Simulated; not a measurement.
# Cost against accuracy in the optics of MoS2

How far do the settings move the optical read-outs of MoS2? The cell comes from an older database entry, whose edges can differ from later determinations, mostly by under a per cent.

Calculated with an electronic-structure code; DFT, PBE, plane-wave PAW, default files, scalar-relativistic, independent-particle optical response without local fields.

The database entry behind the starting cell differs from later determinations by our own check (about 0.3 % long), so it need not match the best structure at ambient conditions.

In doubt: masses and optical values from hybrid runs of this build are listed as unsure, which bears on optical spectra.

**1. Set-up**

Symmetry: P6_3/mmc, No. 194, hexagonal system. Conventional cell: a = 3.169 Å, b = 3.169 Å, c = 12.324 Å, α = 90.00°, β = 90.00°, γ = 120.00°. Nearest to Mo lie 6 S at 2.41 Å. Nearest to S lie 3 Mo at 2.41 Å. Farther neighbours and most contacts between anions are not listed.

**2. Spectrum**

The spectrum is a sum over vertical transitions between filled and empty bands at the fixed density, so many empty bands are needed.

input.yaml reads:

```yaml
crystal:
  lattice:
    - [3.169, 0.0, 0.0]
    - [-1.5845, 2.7444345046, 0.0]
    - [0.0, 0.0, 12.324]
  atoms:
    - { symbol: Mo, position: [0.6666666667, 0.3333333333, 0.75] }
    - { symbol: Mo, position: [0.3333333333, 0.6666666667, 0.25] }
    - { symbol: S, position: [0.6666666667, 0.3333333333, 0.377] }
    - { symbol: S, position: [0.3333333333, 0.6666666667, 0.877] }
    - { symbol: S, position: [0.6666666667, 0.3333333333, 0.123] }
    - { symbol: S, position: [0.3333333333, 0.6666666667, 0.623] }
kpoints:
  mp_grid: { grid: [8, 8, 2] }
scf:
  occupations: { method: fixed }
hamiltonian:
  xc: pbe
  pseudopotentials: { kind: paw }
output:
  optics:
    e_range: [0, 20]
    de: 0.05
    sigma: 0.15
    nscf_kmesh: { grid: [9, 9, 2] }
    bands: { spectra_wanted_up_to: 20 }
```

Launch:

```sh
dft run input.yaml --threads 4 --pin off --max-ram 8192MiB --backend cpu --events-out ev --progress --plain --runs-dir out
```

Numbers of over 12 decimals in the logs are rounded to 6 here.

The log of the run:

```text
[...]
Crystal: 6 atoms, lattice volume = 107.183 Å³
Basis set: ecut = 420 eV, 2081 PW (Γ)
Bands: 32, of which v1, the nominal top of the filled ones, is band 26 counted from 1 (25 counted from 0)
[...]
Space group: P63/mmc (ITA 194), of the structure as read, at distance tolerance 4.8e-5 Å
k-points: 20 of 128
[...]
preconditioner: auto → Resta (q_TF=auto, 2.418 Å⁻¹)  ε∞=8.7  [insulator: Δε(μ)=0.982 eV  Ē_g=7.755 eV  n_scr=26 (ndim 8)  ℏωp=21.5 eV  f_vac=0.016  ε∞_Penn≈8.7]
[...]
SCF 1 converged in 10 iterations: F = -13525.540720 eV  dr2 = 9.96e-13
[...]
SCF converged after 10 iterations
Free energy (F): -13525.540720 eV
[...]
Fermi energy:    10.897315 eV
[...]
(head of the table of spectra)
# eps_inf(xx yy zz) = 16.192860 16.192860 9.922190
# eps_inf_bands = all
# eps_inf_summed_bands(xx yy zz) = 16.152940 16.152940 9.886391
# eps_inf_completed(xx yy zz) = 16.192860 16.192860 9.922190
# k_sum = mesh_cells
# eps2_relative_error = 0.0006
# eps_inf_relative_error = 0.0038
# f_sum_n_eff(xx yy zz) = 40.803455 40.803455 41.162543 of n_electrons = 52.000000
# f_sum_n_eff_momentum_only(xx yy zz) = 43.909246 43.909246 44.056949
# n_bands = 77
# n_bands_set_by = photon_energy
# valid_up_to_ev = 25.418200
# evaluated_top_ev = 89.950000
# all_electron_strengths = true
# band_completion = completed
# lanczos_steps = 11
# wanted_up_to_ev = 20.000000
# change_inside_cells = 0.0035 (estimated)
```

Run time: 55 s. Hardware: 4 threads of Arm Neoverse V2, shared host; peak memory 1.2 GiB; 3.6 min of CPU time.

Numbers from this step:

```
electronic dielectric constant ε∞, mean over x, y and z (by symmetry where fewer were run)                                                          : 14.10
absorption onset, first axis (α over 10⁴ cm⁻¹, or the direct gap if that lies higher)                                                               : 1.654 eV
main peak of Im epsilon, first axis                                                                                                                 : 2.858 eV
photocurrent from vertical transitions in a film 500 nm thick on a perfect mirror (two passes), AM1.5G, no front reflection, all carriers collected : 23.89 mA/cm²
least direct gap on the mesh                                                                                                                        : 1.654 eV
bands summed                                                                                                                                        : 77
spectra valid up to                                                                                                                                 : 25.42 eV
program's estimate of the k-sum error in Im epsilon                                                                                                 : 0.06 %
electrons in the f-sum                                                                                                                              : 40.80
```

The Im ε has structure finer than the step of the table below, so its rows give means over 1 eV, whole bins alone (the curve runs from 0 to 20 eV). Peaks (eV: height): E ∥ x or y 2.9: 29.2, 4.3: 17.4, 10.3: 6.04; E ∥ z 5.5: 23.8, 9.4: 9.55.

The Im ε by photon energy; means over each step:

| photon energy (eV) | E ∥ x or y | E ∥ z |
| --- | --- | --- |
| 1 | 0.0105 | 0 |
| 2 | 9.85 | 0.828 |
| 3 | 23.7 | 5.18 |
| 4 | 15.3 | 6.25 |
| 5 | 12.2 | 18.2 |
| 6 | 8.01 | 12.2 |
| 7 | 4.92 | 5.56 |
| 8 | 2.68 | 5.75 |
| 9 | 2.74 | 8.74 |
| 10 | 5.09 | 7.23 |
| 11 | 5.21 | 4.16 |
| 12 | 3.65 | 3.56 |
| 13 | 2.78 | 2.10 |
| 14 | 2.43 | 2.41 |
| 15 | 1.73 | 1.60 |
| 16 | 1.14 | 0.910 |
| 17 | 0.829 | 0.591 |
| 18 | 0.562 | 0.419 |
| 19 | 0.397 | 0.363 |

**3. Base functional on a coarse mesh, 7×7×2**

A hybrid is affordable only on a coarse mesh and without interpolation, so the base functional is run as a yardstick in that way too.

input.yaml, the sections that differ from step 2:

```yaml
kpoints:
  mp_grid: { grid: [5, 5, 2] }
scf:
  occupations: { method: fixed }
  n_extra_bands: 20
output:
  optics:
    e_range: [0, 12]
    de: 0.05
    sigma: 0.2
    nscf_kmesh: { grid: [7, 7, 2] }
    kdotp_interpolation: "off"
    bands: scf
# crystal, hamiltonian: as in step 2
```

The log of the run:

```text
[...]
Crystal: 6 atoms, lattice volume = 107.183 Å³
Basis set: ecut = 420 eV, 2081 PW (Γ)
Bands: 46, of which v1, the nominal top of the filled ones, is band 26 counted from 1 (25 counted from 0)
[...]
k-points: 10 of 50
[...]
SCF 1 converged in 10 iterations: F = -13525.541692 eV  dr2 = 7.18e-13
[...]
SCF converged after 10 iterations
Free energy (F): -13525.541692 eV
[...]
Fermi energy:    10.895837 eV
[...]
(head of the table of spectra)
# eps_inf(xx yy zz) = 15.713284 15.713284 9.742669
# eps_inf_bands = summed_by_request
# eps_inf_summed_bands(xx yy zz) = 15.713284 15.713284 9.742669
# k_sum = mesh_points (output.optics.kdotp_interpolation: off)
# eps_inf_relative_error = 0.0257
# f_sum_n_eff(xx yy zz) = 34.891487 34.891487 35.511698 of n_electrons = 52.000000
# f_sum_n_eff_momentum_only(xx yy zz) = 36.455088 36.455088 37.114605
# n_bands = 46
# valid_up_to_ev = 11.038480
# evaluated_top_ev = 74.950000
# all_electron_strengths = true
```

Wall time 2.3 s (4 threads); peak memory 0.39 GiB; 7.6 s of CPU time.

Read-outs, printed or worked out from the files:

```
electronic dielectric constant ε∞, mean over x, y and z (by symmetry where fewer were run) : 13.72
centre of weight of the strongest loss peak in the window                                  : 8.444 eV
least direct gap on the mesh                                                               : 2.047 eV
bands summed                                                                               : 46
spectra valid up to                                                                        : 11.04 eV
electrons in the f-sum                                                                     : 34.89
```

The sum runs over mesh points 0.33 Å⁻¹ apart with no interpolation, so peaks are partly noise of the mesh and static values carry its error.

The runs together, line E ∥ x or y. Table of Im ε, E ∥ x or y by photon energy; read off at these points:

| photon energy (eV) | base run | base functional on a coarse mesh, 7×7×2 |
| --- | --- | --- |
| 1.0 | 0 | 0 |
| 2.0 | 8.03 | 6.53 |
| 2.6 | 28.4 | 30.8 |
| 2.8 | 29.0 | 25.0 |
| 3.0 | 27.6 | 24.9 |
| 4.0 | 15.7 | 13.9 |
| 4.4 | 17.0 | 15.1 |
| 5.0 | 11.7 | 14.3 |
| 6.0 | 8.16 | 8.31 |
| 7.0 | 4.85 | 4.88 |
| 8.0 | 2.29 | 1.64 |
| 9.0 | 2.89 | 2.73 |
| 10.0 | 5.26 | 3.85 |
| 10.3 | 6.04 | 3.98 |
| 10.6 | 5.58 | 8.14 |
| 11.0 | 5.26 | 4.42 |
| 12.0 | 3.53 | - |
| 13.0 | 2.74 | - |
| 14.0 | 2.51 | - |
| 15.0 | 1.79 | - |
| 16.0 | 1.10 | - |
| 17.0 | 0.793 | - |
| 18.0 | 0.537 | - |
| 19.0 | 0.391 | - |
| 20.0 | 0.269 | - |

ε∞ goes from 14.1 to 13.7 and the least direct gap goes from 1.65 to 2.05 eV, in 4.2 % of the base run's time. The lines are 0.2 eV wide here and 0.15 eV there, which moves peaks by itself. This run lacks the estimate for the higher bands; the summed bands alone gave 14.1 in the other.

**4. Hybrid HSE06**

With a share of exact exchange the empty bands move up; the electron-hole attraction is still left out at this level.

This step: DFT, HSE06, plane-wave PAW, default files, scalar-relativistic, independent-particle optical response without local fields.

Changes to input.yaml since step 3:

```diff
@@ -18,3 +18,3 @@
 hamiltonian:
-  xc: pbe
+  xc: hse06
   pseudopotentials: { kind: paw }
@@ -26,3 +26,2 @@
     nscf_kmesh: { grid: [7, 7, 2] }
-    kdotp_interpolation: "off"
     bands: scf
```

The log of the run:

```text
[...]
Crystal: 6 atoms, lattice volume = 107.183 Å³
Basis set: ecut = 420 eV, 2081 PW (Γ)
Bands: 46, of which v1, the nominal top of the filled ones, is band 26 counted from 1 (25 counted from 0)
[...]
k-points: 10 of 50
[...]
SCF 3 converged in 8 iterations: F = -13531.566738 eV  dr2 = 1.78e-12
[...]
SCF 4 converged in 5 iterations: F = -13531.566738 eV  dr2 = 6.81e-12
[...]
Free energy (F): -13531.566738 eV
[...]
Fermi energy:    10.522275 eV
[...]
(head of the table of spectra)
# eps_inf(xx yy zz) = 12.305973 12.305973 7.863609
# eps_inf_bands = summed_by_request
# eps_inf_summed_bands(xx yy zz) = 12.305973 12.305973 7.863609
# k_sum = mesh_points (a hybrid's exchange is known at the k-points alone)
# f_sum_n_eff(xx yy zz) = 39.571574 39.571574 40.057339 of n_electrons = 52.000000
# f_sum_n_eff_momentum_only(xx yy zz) = 32.256270 32.256270 32.830897
# n_bands = 46
# valid_up_to_ev = 9.157844
# loss_band_truncation_warned_of = loss_summed_bands_xx loss_summed_bands_yy
# evaluated_top_ev = 80.250000
# all_electron_strengths = true
```

Elapsed: 11 min, on 4 threads; peak memory 1.5 GiB; 40 min of CPU time.

Read-outs, printed or worked out from the files:

```
electronic dielectric constant ε∞, mean over x, y and z (by symmetry where fewer were run) : 10.83
least direct gap on the mesh                                                               : 2.574 eV
spectra valid up to                                                                        : 9.158 eV
electrons in the f-sum                                                                     : 39.57
```

The sum runs over mesh points 0.33 Å⁻¹ apart with no interpolation, so peaks are partly noise of the mesh and static values carry its error.

The runs together, line E ∥ x or y. Table of Im ε, E ∥ x or y by photon energy; read off at these points:

| photon energy (eV) | yardstick | hybrid HSE06 |
| --- | --- | --- |
| 1.500 | 0.00140 | 0 |
| 1.750 | 0.331 | 0 |
| 2.000 | 6.53 | 6.5e-4 |
| 2.250 | 18.6 | 0.203 |
| 2.500 | 27.3 | 4.74 |
| 2.650 | 30.8 | 11.4 |
| 2.750 | 27.4 | 13.4 |
| 3.000 | 24.9 | 11.8 |
| 3.100 | 27.7 | 16.5 |
| 3.250 | 23.5 | 24.6 |
| 3.300 | 20.5 | 25.5 |
| 3.500 | 12.8 | 20.8 |
| 3.750 | 13.1 | 16.2 |
| 3.950 | 14.7 | 23.3 |
| 4.000 | 13.9 | 22.9 |
| 4.250 | 14.3 | 12.6 |
| 4.500 | 14.5 | 7.93 |
| 4.750 | 16.9 | 11.6 |
| 4.800 | 17.4 | 12.4 |
| 5.000 | 14.3 | 11.8 |
| 5.250 | 9.61 | 11.8 |
| 5.500 | 10.2 | 11.8 |
| 5.750 | 8.57 | 12.7 |
| 6.000 | 8.31 | 14.2 |
| 6.250 | 6.00 | 9.55 |
| 6.500 | 6.26 | 7.56 |
| 6.750 | 5.21 | 8.94 |
| 7.000 | 4.88 | 7.81 |
| 7.250 | 4.44 | 6.35 |
| 7.500 | 5.55 | 5.47 |
| 7.750 | 3.36 | 6.22 |
| 8.000 | 1.64 | 5.36 |
| 8.250 | 1.45 | 4.48 |
| 8.500 | 1.76 | 4.02 |
| 8.750 | 2.45 | 4.55 |
| 9.000 | 2.73 | 3.51 |
| 9.250 | 3.56 | - |
| 9.500 | 3.57 | - |
| 9.750 | 5.88 | - |
| 10.000 | 3.85 | - |
| 10.250 | 3.67 | - |
| 10.500 | 6.77 | - |
| 10.650 | 8.34 | - |
| 10.750 | 7.68 | - |
| 11.000 | 4.42 | - |

Against “base functional on a coarse mesh, 7×7×2”: ε∞ goes from 13.7 to 10.8 and the least direct gap goes from 2.05 to 2.57 eV, at 271 times that run's time.

**5. Functional LDA**

The cell stays as it is, so only the potential changes with the functional.

This step: DFT, LDA, plane-wave PAW, default files, scalar-relativistic, independent-particle optical response without local fields.

Changes to input.yaml since step 4:

```diff
@@ -13,8 +13,7 @@
 kpoints:
-  mp_grid: { grid: [5, 5, 2] }
+  mp_grid: { grid: [8, 8, 2] }
 scf:
   occupations: { method: fixed }
-  n_extra_bands: 20
 hamiltonian:
-  xc: hse06
+  xc: lda
   pseudopotentials: { kind: paw }
@@ -22,6 +21,6 @@
   optics:
-    e_range: [0, 12]
+    e_range: [0, 20]
     de: 0.05
-    sigma: 0.2
-    nscf_kmesh: { grid: [7, 7, 2] }
-    bands: scf
+    sigma: 0.15
+    nscf_kmesh: { grid: [9, 9, 2] }
+    bands: { spectra_wanted_up_to: 20 }
```

The log of the run:

```text
[...]
Crystal: 6 atoms, lattice volume = 107.183 Å³
Basis set: ecut = 420 eV, 2081 PW (Γ)
Bands: 32, of which v1, the nominal top of the filled ones, is band 26 counted from 1 (25 counted from 0)
[...]
k-points: 20 of 128
[...]
SCF 1 converged in 10 iterations: F = -13169.702639 eV  dr2 = 4.67e-13
[...]
SCF converged after 10 iterations
Free energy (F): -13169.702639 eV
[...]
Fermi energy:    10.669481 eV
[...]
(head of the table of spectra)
# eps_inf(xx yy zz) = 16.499702 16.499702 10.258058
# eps_inf_bands = all
# eps_inf_summed_bands(xx yy zz) = 16.459159 16.459159 10.221813
# eps_inf_completed(xx yy zz) = 16.499702 16.499702 10.258058
# k_sum = mesh_cells
# eps2_relative_error = 0.0006
# eps_inf_relative_error = 0.0038
# f_sum_n_eff(xx yy zz) = 40.734518 40.734518 41.097434 of n_electrons = 52.000000
# f_sum_n_eff_momentum_only(xx yy zz) = 44.089126 44.089126 44.241496
# n_bands = 77
# n_bands_set_by = photon_energy
# valid_up_to_ev = 25.216426
# evaluated_top_ev = 89.550000
# all_electron_strengths = true
# band_completion = completed
# lanczos_steps = 11
# wanted_up_to_ev = 20.000000
# change_inside_cells = 0.0038 (estimated)
```

The job ended after 55 s (4 threads; peak memory 1.2 GiB; 3.6 min of CPU time).

This step gave:

| Quantity | Value |
| --- | --- |
| electronic dielectric constant ε∞, mean over x, y and z (by symmetry where fewer were run) | 14.42 |
| absorption onset, first axis (α over 10⁴ cm⁻¹, or the direct gap if that lies higher) | 1.649 eV |
| main peak of Im epsilon, first axis | 2.803 eV |
| photocurrent from vertical transitions in a film 500 nm thick on a perfect mirror (two passes), AM1.5G, no front reflection, all carriers collected | 24.07 mA/cm² |
| least direct gap on the mesh | 1.649 eV |
| bands summed | 77 |
| spectra valid up to | 25.22 eV |
| electrons in the f-sum | 40.73 |

The runs together, line E ∥ x or y. Im ε, E ∥ x or y against photon energy; read off at these points:

| photon energy (eV) | base run | functional LDA |
| --- | --- | --- |
| 1.00 | 0 | 0 |
| 1.50 | 0.218 | 0.231 |
| 2.00 | 8.03 | 8.12 |
| 2.50 | 27.1 | 27.8 |
| 2.80 | 29.0 | 29.1 |
| 2.85 | 29.2 | 29.0 |
| 3.00 | 27.6 | 26.8 |
| 3.50 | 14.0 | 14.6 |
| 4.00 | 15.7 | 15.8 |
| 4.35 | 17.4 | 17.8 |
| 4.50 | 15.3 | 15.5 |
| 5.00 | 11.7 | 11.7 |
| 5.50 | 11.2 | 11.0 |
| 6.00 | 8.16 | 8.02 |
| 6.50 | 5.71 | 6.08 |
| 7.00 | 4.85 | 5.06 |
| 7.50 | 4.21 | 4.17 |
| 8.00 | 2.29 | 2.20 |
| 8.50 | 1.72 | 1.80 |
| 9.00 | 2.89 | 3.39 |
| 9.50 | 3.85 | 4.01 |
| 10.00 | 5.26 | 5.67 |
| 10.30 | 6.04 | 6.07 |
| 10.50 | 5.78 | 5.53 |
| 11.00 | 5.26 | 5.17 |
| 11.50 | 4.58 | 4.32 |
| 12.00 | 3.53 | 3.45 |
| 12.50 | 3.12 | 2.87 |
| 13.00 | 2.74 | 2.76 |
| 13.50 | 2.49 | 2.46 |
| 14.00 | 2.51 | 2.41 |
| 14.50 | 1.99 | 1.88 |
| 15.00 | 1.79 | 1.78 |
| 15.50 | 1.46 | 1.35 |
| 16.00 | 1.10 | 1.09 |
| 16.50 | 0.987 | 0.939 |
| 17.00 | 0.793 | 0.778 |
| 17.50 | 0.714 | 0.684 |
| 18.00 | 0.537 | 0.514 |
| 18.50 | 0.470 | 0.473 |
| 19.00 | 0.391 | 0.383 |
| 19.50 | 0.336 | 0.327 |
| 20.00 | 0.269 | 0.254 |

ε∞ goes from 14.1 to 14.4, the least direct gap stays at 1.65 eV, the onset stays at 1.65 eV and the main peak goes from 2.86 to 2.80 eV, at about the same cost.

(Part 1 of 2 ends here.)

[Logs are printed without paths, hosts, clocks, repeated set-up lines and the standing remarks that a program may print on its own settings, such as how far it seeks lower states.]

[Hosts, paths, dates, database ids (printed as entryN), source tags and the programs' standing remarks are cut or masked in the printed files.]
